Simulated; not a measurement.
# O_i (4-fold void) (0) in a 80-atom cell of In2O3 (R-3c)

Aim: the structure, spin and electronic states of O_i (4-fold void) in In2O3 (R-3c) with charge 0. The model is a cell of 80 host atoms with 1 O put in.

Program: an electronic-structure code. Level of theory: plane-wave PAW DFT, r2SCAN and PBEsol; relaxation and single points of a defect supercell. Results are calculated unless marked as measured.

## 1. The starting structure

The cell holds 81 atoms: 32 In and 49 O. Cell: a = 11.607 Å, b = 11.607 Å, c = 11.607 Å, α = 56.7°, β = 56.7°, γ = 56.7°. It derives from In2O3 (space group R-3c). Nearest the centre at fractional (0.233, 0.310, 0.176): O81 at 0.00 Å, O9 at 1.93 Å, O5 at 1.93 Å, O6 at 1.93 Å, In3 at 1.93 Å, In1 at 2.49 Å, In24 at 2.53 Å, In12 at 2.69 Å.

Screening for the image-charge correction: ε∞ = (5.22, 5.22, 4.98), ε0 = (12.14, 12.14, 15.15), computed on the host (DFPT, PBEsol, on the r2SCAN cell), and a cell off the functional's own equilibrium shifts the ionic part.

The cell's shortest repeat is 11.0 Å.

The total moment is held at 2 μB.

## 2. Relaxation, r2SCAN

Each atom starts 0.05 Å or so off its site in a random direction. Forces are taken at one point at (¼, ¼, ¼). The moment is locked at 2 μB to get this spin state; other moments, where tried, are runs of their own.

q0_M2.relax/input.yaml reads:

```yaml
crystal:
  lattice:
    - [5.50869548, 3.18044685, 9.70899349]
    - [-5.50869548, 3.18044685, 9.70899349]
    - [0.0, -6.36089361, 9.70899352]
  atoms:
    - { symbol: In, position: [0.32146711, 0.32146711, 0.32146711] }
    - { symbol: In, position: [0.42853289, 0.42853289, 0.42853289] }
    - { symbol: In, position: [0.17853289, 0.17853289, 0.17853289] }
    - { symbol: In, position: [0.07146711, 0.07146711, 0.07146711] }
    - { symbol: O, position: [0.02329444, 0.375, 0.22670556] }
    - { symbol: O, position: [0.375, 0.22670556, 0.02329444] }
    - { symbol: O, position: [0.22670556, 0.02329444, 0.375] }
    - { symbol: O, position: [0.47670556, 0.125, 0.27329444] }
    - { symbol: O, position: [0.27329444, 0.47670556, 0.125] }
    - { symbol: O, position: [0.125, 0.27329444, 0.47670556] }
    - { symbol: In, position: [0.32146711, 0.32146711, 0.82146711] }
    - { symbol: In, position: [0.42853289, 0.42853289, 0.92853289] }
    - { symbol: In, position: [0.17853289, 0.17853289, 0.67853289] }
    - { symbol: In, position: [0.07146711, 0.07146711, 0.57146711] }
    - { symbol: O, position: [0.02329444, 0.375, 0.72670556] }
    - { symbol: O, position: [0.375, 0.22670556, 0.52329444] }
    - { symbol: O, position: [0.22670556, 0.02329444, 0.875] }
    - { symbol: O, position: [0.47670556, 0.125, 0.77329444] }
    - { symbol: O, position: [0.27329444, 0.47670556, 0.625] }
    - { symbol: O, position: [0.125, 0.27329444, 0.97670556] }
    - { symbol: In, position: [0.32146711, 0.82146711, 0.32146711] }
    - { symbol: In, position: [0.42853289, 0.92853289, 0.42853289] }
    - { symbol: In, position: [0.17853289, 0.67853289, 0.17853289] }
    - { symbol: In, position: [0.07146711, 0.57146711, 0.07146711] }
    - { symbol: O, position: [0.02329444, 0.875, 0.22670556] }
    - { symbol: O, position: [0.375, 0.72670556, 0.02329444] }
    - { symbol: O, position: [0.22670556, 0.52329444, 0.375] }
    - { symbol: O, position: [0.47670556, 0.625, 0.27329444] }
    - { symbol: O, position: [0.27329444, 0.97670556, 0.125] }
    - { symbol: O, position: [0.125, 0.77329444, 0.47670556] }
    - { symbol: In, position: [0.32146711, 0.82146711, 0.82146711] }
    - { symbol: In, position: [0.42853289, 0.92853289, 0.92853289] }
    - { symbol: In, position: [0.17853289, 0.67853289, 0.67853289] }
    - { symbol: In, position: [0.07146711, 0.57146711, 0.57146711] }
    - { symbol: O, position: [0.02329444, 0.875, 0.72670556] }
    - { symbol: O, position: [0.375, 0.72670556, 0.52329444] }
    - { symbol: O, position: [0.22670556, 0.52329444, 0.875] }
    - { symbol: O, position: [0.47670556, 0.625, 0.77329444] }
    - { symbol: O, position: [0.27329444, 0.97670556, 0.625] }
    - { symbol: O, position: [0.125, 0.77329444, 0.97670556] }
    - { symbol: In, position: [0.82146711, 0.32146711, 0.32146711] }
    - { symbol: In, position: [0.92853289, 0.42853289, 0.42853289] }
    - { symbol: In, position: [0.67853289, 0.17853289, 0.17853289] }
    - { symbol: In, position: [0.57146711, 0.07146711, 0.07146711] }
    - { symbol: O, position: [0.52329444, 0.375, 0.22670556] }
    - { symbol: O, position: [0.875, 0.22670556, 0.02329444] }
    - { symbol: O, position: [0.72670556, 0.02329444, 0.375] }
    - { symbol: O, position: [0.97670556, 0.125, 0.27329444] }
    - { symbol: O, position: [0.77329444, 0.47670556, 0.125] }
    - { symbol: O, position: [0.625, 0.27329444, 0.47670556] }
    - { symbol: In, position: [0.82146711, 0.32146711, 0.82146711] }
    - { symbol: In, position: [0.92853289, 0.42853289, 0.92853289] }
    - { symbol: In, position: [0.67853289, 0.17853289, 0.67853289] }
    - { symbol: In, position: [0.57146711, 0.07146711, 0.57146711] }
    - { symbol: O, position: [0.52329444, 0.375, 0.72670556] }
    - { symbol: O, position: [0.875, 0.22670556, 0.52329444] }
    - { symbol: O, position: [0.72670556, 0.02329444, 0.875] }
    - { symbol: O, position: [0.97670556, 0.125, 0.77329444] }
    - { symbol: O, position: [0.77329444, 0.47670556, 0.625] }
    - { symbol: O, position: [0.625, 0.27329444, 0.97670556] }
    - { symbol: In, position: [0.82146711, 0.82146711, 0.32146711] }
    - { symbol: In, position: [0.92853289, 0.92853289, 0.42853289] }
    - { symbol: In, position: [0.67853289, 0.67853289, 0.17853289] }
    - { symbol: In, position: [0.57146711, 0.57146711, 0.07146711] }
    - { symbol: O, position: [0.52329444, 0.875, 0.22670556] }
    - { symbol: O, position: [0.875, 0.72670556, 0.02329444] }
    - { symbol: O, position: [0.72670556, 0.52329444, 0.375] }
    - { symbol: O, position: [0.97670556, 0.625, 0.27329444] }
    - { symbol: O, position: [0.77329444, 0.97670556, 0.125] }
    - { symbol: O, position: [0.625, 0.77329444, 0.47670556] }
    - { symbol: In, position: [0.82146711, 0.82146711, 0.82146711] }
    - { symbol: In, position: [0.92853289, 0.92853289, 0.92853289] }
    - { symbol: In, position: [0.67853289, 0.67853289, 0.67853289] }
    - { symbol: In, position: [0.57146711, 0.57146711, 0.57146711] }
    - { symbol: O, position: [0.52329444, 0.875, 0.72670556] }
    - { symbol: O, position: [0.875, 0.72670556, 0.52329444] }
    - { symbol: O, position: [0.72670556, 0.52329444, 0.875] }
    - { symbol: O, position: [0.97670556, 0.625, 0.77329444] }
    - { symbol: O, position: [0.77329444, 0.97670556, 0.625] }
    - { symbol: O, position: [0.625, 0.77329444, 0.97670556] }
    - { symbol: O, position: [0.232823, 0.310221, 0.176441] }
  host:
    repeats: [2, 2, 2]
    atoms:
      - { symbol: In, position: [0.64293421, 0.64293421, 0.64293421] }
      - { symbol: In, position: [0.85706579, 0.85706579, 0.85706579] }
      # ... 8 more atoms of the perfect host
basis:
  ecutwfc: 500
  xc_grid: 2
hamiltonian:
  xc: r2scan
  pseudopotentials: { kind: paw, paw: { folder: soft_1 } }
kpoints:
  mp_grid: { grid: [1, 1, 1], shift: [0.25, 0.25, 0.25] }
magnetization:
  spin_polarized: true
  initial_magnetization: 2
  spin_locking: { lock_magnetization: hard }
scf:
  occupations: { method: fixed }
  max_iter: 100
output:
  forces: true
  charged_corrections:
    epsilon: [5.22, 5.22, 4.98]
    static_epsilon: [12.14, 12.14, 15.15]
    defect_position: [0.232823, 0.310221, 0.176441]
relax:
  f_tol: 0.02
  max_steps: 80
  random_displacement: { amplitude: 0.05, seed: 6135 }
checkpoint:
  write: "../q0_M2.relax.run"
  compress: false
  write_wavefunctions: true
  write_every: 100000
```

Launch:

```bash
$ dft run input.yaml --threads 10 --pin off --max-ram 37683MiB --backend cuda --events-out ev --progress --plain --runs-dir out
```

Numbers of over 12 decimals in the logs are rounded to 6 here.

Output:

```text
[... repeated set-up lines and file paths are left out, and long positions are rounded to six places ...]
Warning: This run holds its total moment fixed (magnetization.spin_locking.lock_magnetization: hard) and mixes its density by anderson or broyden (scf.mixing.algorithm, typed or taken by auto). [...]
Engine: dft, x86_64-unknown-linux-gnu
Pseudopotentials: kind: paw
Pseudopotential: In, paw, valence charge 13, recommended cutoff 500 eV (meta_gga), soft_1/In.paw
Pseudopotential: O, paw, valence charge 6, recommended cutoff 500 eV (meta_gga), soft_1/O.paw
Functional definition: r2SCAN
  parameter k0 = 0.174
  parameter k1 = 0.065
  parameter a1 = 4.9479
  exchange = r2scan_x(k0 = k0, k1 = k1, a1 = a1)
  correlation = r2scan_c
device memory: the entry about to start is reckoned to put 8.9 GiB on a device that reports 78.6 GiB free
GPU FFT provider: cuFFT
GPU libraries: cuBLAS 13.8.2, cuFFT 12.4.0, cuSOLVER 12.3.4
Crystal: 81 atoms, lattice volume = 1020.616 Å³
Basis set: ecut = 500 eV, 25859 PW (Γ), exchange–correlation on 180×180×180 points (8 copies of the dense FFT grid, shifted against one another)
Bands: 437, of which v1, the nominal top of the filled ones, is band 355 counted from 1 (354 counted from 0)
Symmetry: 1 space group operations
k-points: 1
Non-local potential: In, projectors of the file, l = 0: 2, l = 1: 2, l = 2: 2, l = 3: 1
Non-local potential: O, projectors of the file, l = 0: 2, l = 1: 2, l = 2: 1
PAW form: soft (Blöchl's): semilocal exchange-correlation on the pseudo side does not see the compensation charge
PAW frozen core: In, regenerated for the run's functional (the file was generated under x = pbe(κ = 0.804, μ = 0.219515), c = pbe(β = 0.066725))
PAW frozen core: O, regenerated for the run's functional (the file was generated under x = pbe(κ = 0.804, μ = 0.219515), c = pbe(β = 0.066725))
PAW one-centre angular grid: In, 590 points (default); XC on 160 Gauss nodes
PAW one-centre angular grid: O, 302 points (default); XC on 160 Gauss nodes
Initial density: superposition of atomic densities (chi_scale 0.1, normalization cell, long waves kept (reshape's long-wave potential 0.29 eV rms))
Starting moments: Σ|m| = 2 μB on 81 of 81 sites
Initial wavefunctions: pseudopotential atomic-orbital guess
GPU buffer pool allocated for 729000 grid points (all kernels)
GPU transforms: local potential and band sums: pruned to the plane-wave sphere, on 90×90×90
Functional: x = r2scan, c = r2scan; τ floored in thin density (d = 2e-4 eV/Å³)
SCF iter   1: F=—  HF=-207461.493278 eV  |F-HF|=—  |Δ(HF+E_count)|=         —  Δρ=4.90e-2 (↑3.84e-2 ↓4.90e-2)  dr2=8.61e1  dr2_τ=1.26e0  dr2_m=1.24e0  M=2.000 μB ∫|m|=2.058 μB  β_m=1.20  ethr=3.10e-3  ⟨swp⟩=5.0  Hψ=2526  notcnv=0  defer=158
preconditioner: auto → Resta (q_TF=auto, 2.568 Å⁻¹)  ε∞=4.0  [insulator: Δε(μ)=0.445 eV  Ē_g=17.842 eV  n_scr=294 (ndim 8)  ℏωp=31.0 eV  f_vac=0.000  ε∞_Penn≈4.0]
spin=Collinear: Resta preconditioning applied to the charge; magnetization (m = ρ↑ − ρ↓) channel mixes plain (no charge-response kernel on spin).
SCF iter   2: F=—  HF=-207454.351203 eV  |F-HF|=—  |Δ(HF+E_count)|=    7.14e0  Δρ=3.07e-2 (↑2.94e-2 ↓3.07e-2)  dr2=2.41e1  dr2_τ=5.02e-1  dr2_m=7.86e-1  M=2.000 μB ∫|m|=2.203 μB  β_m=1.20  ethr=3.10e-3  ⟨swp⟩=4.0  Hψ=1674  notcnv=0  defer=158  κ⁻¹=1.0e0(r=1)
SCF iter   3: F=—  HF=-207453.510384 eV  |F-HF|=—  |Δ(HF+E_count)|=   8.41e-1  Δρ=2.06e-2 (↑2.06e-2 ↓2.02e-2)  dr2=1.17e1  dr2_τ=8.65e-2  dr2_m=5.36e-2  M=2.000 μB ∫|m|=2.267 μB  β_m=1.20  ethr=3.10e-3  ⟨swp⟩=2.5  Hψ=1666  notcnv=0  defer=160  κ⁻¹=3.9e-2(r=2)
SCF iter   4: F=—  HF=-207452.589352 eV  |F-HF|=—  |Δ(HF+E_count)|=   9.21e-1  Δρ=8.97e-3 (↑8.97e-3 ↓8.05e-3)  dr2=2.12e0  dr2_τ=3.00e-2  dr2_m=3.89e-2  M=2.000 μB ∫|m|=2.238 μB  β_m=1.20  ethr=1.65e-3  ⟨swp⟩=2.5  Hψ=2025  notcnv=0  defer=160  κ⁻¹=9.2e-3(r=3)
SCF iter   5: F=—  HF=-207452.589317 eV  |F-HF|=—  |Δ(HF+E_count)|=   3.53e-5  Δρ=4.28e-3 (↑4.28e-3 ↓4.00e-3)  dr2=4.41e-1  dr2_τ=9.07e-3  dr2_m=1.08e-2  M=2.000 μB ∫|m|=2.218 μB  β_m=1.20  ethr=2.99e-4  ⟨swp⟩=2.5  Hψ=1667  notcnv=0  defer=159  κ⁻¹=3.9e-3(r=4)
SCF iter   6: F=—  HF=-207452.653533 eV  |F-HF|=—  |Δ(HF+E_count)|=   6.42e-2  Δρ=2.03e-3 (↑2.00e-3 ↓2.03e-3)  dr2=1.00e-1  dr2_τ=1.89e-3  dr2_m=1.63e-4  M=2.000 μB ∫|m|=2.220 μB  β_m=1.20  ethr=6.21e-5  ⟨swp⟩=2.5  Hψ=1434  notcnv=0  defer=160  κ⁻¹=4.5e-4(r=5)
SCF iter   7: F=—  HF=-207452.690654 eV  |F-HF|=—  |Δ(HF+E_count)|=   3.71e-2  Δρ=8.44e-4 (↑8.44e-4 ↓7.96e-4)  dr2=1.97e-2  dr2_τ=3.00e-4  dr2_m=3.08e-4  M=2.000 μB ∫|m|=2.220 μB  β_m=1.20  ethr=1.41e-5  ⟨swp⟩=2.5  Hψ=1548  notcnv=0  defer=160  κ⁻¹=9.7e-5(r=6)
SCF iter   8: F=—  HF=-207452.696811 eV  |F-HF|=—  |Δ(HF+E_count)|=   6.16e-3  Δρ=4.65e-4 (↑4.65e-4 ↓4.35e-4)  dr2=5.68e-3  dr2_τ=7.69e-5  dr2_m=7.73e-5  M=2.000 μB ∫|m|=2.220 μB  β_m=1.20  ethr=2.77e-6  ⟨swp⟩=2.0  Hψ=1550  notcnv=0  defer=160  κ⁻¹=2.2e-5(r=7)
SCF iter   9: F=—  HF=-207452.698946 eV  |F-HF|=—  |Δ(HF+E_count)|=   2.13e-3  Δρ=1.95e-4 (↑1.68e-4 ↓1.95e-4)  dr2=7.86e-4  dr2_τ=1.53e-5  dr2_m=4.48e-5  M=2.000 μB ∫|m|=2.220 μB  β_m=1.20  ethr=8.01e-7  ⟨swp⟩=2.0  Hψ=1433  notcnv=0  defer=160  κ⁻¹=4.2e-6(r=8)
[...]
relax step   6: F+E_penalty+E_count = -207455.85441916 eV  Δ(F+E_penalty+E_count) = -1.552e-2 eV  max|allowed force component| = 7.491e-2 eV/Å  Δτ_max = 0.0378 Å  (7 SCF iters, dr2 threshold 4.65e-5 eV, accepted)
relax step   7: F+E_penalty+E_count = -207455.85921671 eV  Δ(F+E_penalty+E_count) = -4.798e-3 eV  max|allowed force component| = 3.379e-2 eV/Å  Δτ_max = 0.0373 Å  (11 SCF iters, accepted)
relax step   8: F+E_penalty+E_count = -207455.86076388 eV  Δ(F+E_penalty+E_count) = -1.547e-3 eV  max|allowed force component| = 4.301e-2 eV/Å  Δτ_max = 0.0601 Å  (12 SCF iters, accepted)
relax step   9: F+E_penalty+E_count = -207455.85712464 eV  Δ(F+E_penalty+E_count) = +3.639e-3 eV  max|allowed force component| = 1.053e-1 eV/Å  Δτ_max = 0.0524 Å  (11 SCF iters, rejected (line search))
relax step  10: F+E_penalty+E_count = -207455.86187075 eV  Δ(F+E_penalty+E_count) = -1.107e-3 eV  max|allowed force component| = 2.043e-2 eV/Å  Δτ_max = 0.0195 Å  (11 SCF iters, accepted)
[...]
relax step  11: F+E_penalty+E_count = -207455.86202903 eV  Δ(F+E_penalty+E_count) = -1.583e-4 eV  max|allowed force component| = 1.183e-2 eV/Å  Δτ_max = 0.0068 Å  (8 SCF iters, accepted)
NSCF: frozen V_eff on 1 k-points
the band table was solved once a step of the walk had ended and its energy, with any forces and stress, was formed, with the checks that follow a solve (4156 applications of the Hamiltonian). They found nothing against the state; [...]
iter 1 solved again at ethr=6.50e-12 eV; its pass at ethr=3.10e-3 eV (dr2=4.61e-8 eV) is discarded
SCF iter   1: F=—  HF=-207455.862029 eV  |F-HF|=—  |Δ(HF+E_count)|=         —  Δρ=1.68e-6 (↑1.38e-6 ↓1.68e-6)  dr2=4.53e-8  dr2_τ=1.43e-9  dr2_m=2.59e-9  M=2.000 μB ∫|m|=2.319 μB  β_m=1.20  ethr=6.50e-12  ⟨swp⟩=2.0  Hψ=3138  notcnv=0
SCF iter   2: F=-207455.862029 eV  HF=-207455.862029 eV  |F-HF|=2.54e-8  |Δ(HF+E_count)|=   2.63e-8  Δρ=9.85e-7 (↑9.76e-7 ↓9.85e-7)  dr2=2.09e-8  dr2_τ=4.40e-10  dr2_m=6.20e-11  M=2.000 μB ∫|m|=2.319 μB  ethr=6.38e-12  ⟨swp⟩=3.0  Hψ=2137  notcnv=0
SCF 12 converged in 2 iterations: F = -207455.862029 eV  dr2 = 2.09e-8
NSCF: frozen V_eff on 1 k-points
the band table was solved once a step of the walk had ended and its energy, with any forces and stress, was formed, with the checks that follow a solve (3189 applications of the Hamiltonian). They found nothing against the state; [...]
SCF converged after 2 iterations
Stability not checked: this state was not tested for a lower state beside it, because the mixer in use, unlike msr1, does not test its closes by its own steps (another_mixer; see scf.mixing.algorithm and scf.lower_state_search)
Magnetization: 2.0000 μB (356.0000 up, 354.0000 down)
Absolute magnetization: 2.3256 μB (∫|ρ↑−ρ↓|, with the PAW one-centre terms)
Spin contamination: 0.0201 ħ² per cell (⟨S²⟩ above its minimum at these occupations)
Per-site moments (μB) at R_I (Å): [(-0.00291232, 0.885053), (5.802040845027388e-6, 0.877949), (0.00162958, 0.878966), [... 78 left out ...]
Free energy (F): -207455.862029 eV
Harris-Foulkes:  -207455.862029 eV  (|F-HF|=2.54e-8)
Internal energy: -207455.862029 eV  (E = F + TS)
E sigma→0 (E₀):  -207455.862029 eV
Fermi energy:    8.840245 (↑ 8.724918, ↓ 8.840245) eV
--- Per-component energies (eV) ---
  E_band       = -158.666042
  E_kinetic    = 15376.762757
  E_local      = -45072.931669  (includes V_loc(G=0)·N_el)
  E_nonlocal   = 13116.446535
  E_hartree    = 17741.397181
  E_xc         = -7632.251883
  E_vxc        = -7947.149897  (∫ρ·V_xc dr)
  E_paw        = -143784.568951  (= ΣΔE_a)
  E_vpaw       = -11626.519149  (= ΣTr[D̂ρ^β])
  E_aug_tail   = 0.009872  (compensation charges beyond the density's cutoff)
  E_vtau       = 511.921288  (kinetic-family band-sum trace: ∫τ·v_τ [+ j·A + Jᵃ·Aᵃ] dr)
  E_ewald      = -57230.058342
  E_core_change = 29.332471  (= ΣΔE_core)
  E_smearing   = -0.000000  (= −TS)
  E_closure    = 0.000000  (closes the sum)
  Σ components = -207455.862029   (vs F -207455.862029, Δ=0.00e0)
--- Forces (eV/Å), atoms counted from 1 ---
  atom   1  In     0.00276185     0.00182371    -0.00157790
  atom   2  In     0.00101898     0.00192903    -0.00216891
  atom   3  In     0.00067708     0.00457172     0.00109243
  [... 1 atom left out ...]
  atom   5  O     -0.00808415    -0.00465765    -0.00354365
  atom   6  O      0.00423458     0.00185277    -0.00124473
  [... 1 atom left out ...]
  atom   8  O      0.00026848     0.00017144    -0.00035219
  atom   9  O      0.00441650    -0.00588151    -0.00790826
  atom  10  O     -0.00087764    -0.00361338    -0.00065506
  [... 1 atom left out ...]
  atom  12  In    -0.00226045    -0.00188470    -0.00126490
  [... 11 atoms left out ...]
  atom  24  In     0.01178104     0.00058980     0.00553708
  [... 56 atoms left out ...]
  atom  81  O     -0.00430420     0.00587909     0.00489888
  max |Σ_I F_I| component: 1.66e-3 eV/Å
--- Band table (eV) ---
  k-point 0 ↑: bands = ["-10.9041", "-9.8707", "-9.7170", "-9.6031", [... 429 left out ...] "19.9048", "19.9910", "20.0612", "20.1283"]
  k-point 0 ↓: bands = ["-9.9386", "-9.6530", "-9.5497", "-9.5105", [... 429 left out ...] "19.9191", "20.0036", "20.0813", "20.1457"]
--- Relaxed structure (11 steps of the walk, 10 accepted, 0 SCFs on fresh bases) ---
  F+E_penalty+E_count = -207455.86202903 eV   max|allowed force component| = 1.183e-2 eV/Å
  atoms:
    - { symbol: In, position: [0.323286, 0.319140, 0.320281] }
    - { symbol: In, position: [0.426207, 0.428542, 0.429050] }
    - { symbol: In, position: [0.173903, 0.182958, 0.180149] }
    [... 1 atom left out ...]
    - { symbol: O, position: [-0.000775, 0.382558, 0.227717] }
    - { symbol: O, position: [0.385694, 0.214218, 0.014186] }
    [... 1 atom left out ...]
    - { symbol: O, position: [0.482724, 0.119859, 0.275576] }
    - { symbol: O, position: [0.324372, 0.498571, 0.103225] }
    - { symbol: O, position: [0.122099, 0.274444, 0.479096] }
    [... 1 atom left out ...]
    - { symbol: In, position: [0.433818, 0.426744, 0.922263] }
    [... 11 atoms left out ...]
    - { symbol: In, position: [0.068609, 0.569951, 0.070779] }
    [... 56 atoms left out ...]
    - { symbol: O, position: [0.240215, 0.343066, 0.167409] }
```

Elapsed: 23 s, on 1 × NVIDIA H100 80GB HBM3 with 10 threads of AMD EPYC 7R13 (Zen 3), shared host; peak memory 3 GiB; 53 s of CPU time.

The steps of the relaxation:

```csv
step,energy less that of the first step (eV),largest force component (eV/Å)
1,0.0000,4.1223
2,-2.5758,1.6286
3,-3.0716,0.4826
4,-3.0991,0.3940
5,-3.1397,0.2916
6,-3.1553,0.0749
7,-3.1601,0.0338
8,-3.1616,0.0430
9,-3.1580,0.1053
10,-3.1627,0.0204
11,-3.1629,0.0118
```

Relaxation step 9 was tried and not accepted.

The atoms that moved most (Å, from the sites as typed, ahead of the random displacement, the mean shift of all atoms taken out):

```csv
atom,dx,dy,dz,length
O9,0.163,0.372,0.500,0.644
O81,-0.139,0.187,0.306,0.384
O5,-0.173,-0.057,-0.147,0.234
O6,0.129,0.054,-0.103,0.174
O45,0.068,-0.037,0.063,0.100
In41,-0.040,-0.049,-0.074,0.097
O68,0.082,0.022,-0.017,0.087
O8,0.063,-0.010,0.034,0.072
```

The largest force component ends at 0.0118 eV/Å, within the tolerance of 0.02 eV/Å. The energy fell by 3.16 eV, counted from the randomly displaced start.

Neighbours of O81 at the end:

```csv
atom,distance (Å)
O9,2.104
O6,2.258
In1,2.280
In3,2.283
O5,2.306
In24,2.367
In12,2.534
O10,2.861
O37,2.876
O8,2.917
```

[end of part 1 of 2]

[Logs are printed without paths, hosts, clocks, repeated set-up lines and the standing remarks that a program may print on its own settings, such as how far it seeks lower states.]

[Hosts, paths, dates, database ids (printed as entryN), source tags and the programs' standing remarks are cut or masked in the printed files.]

[A defect's name tells the site on which it was built; relaxed atoms can leave that site.]

[For some hosts the program warned that the k-mesh of the response run may be too coarse for force constants and the static dielectric constant; such warnings are not shown here.]
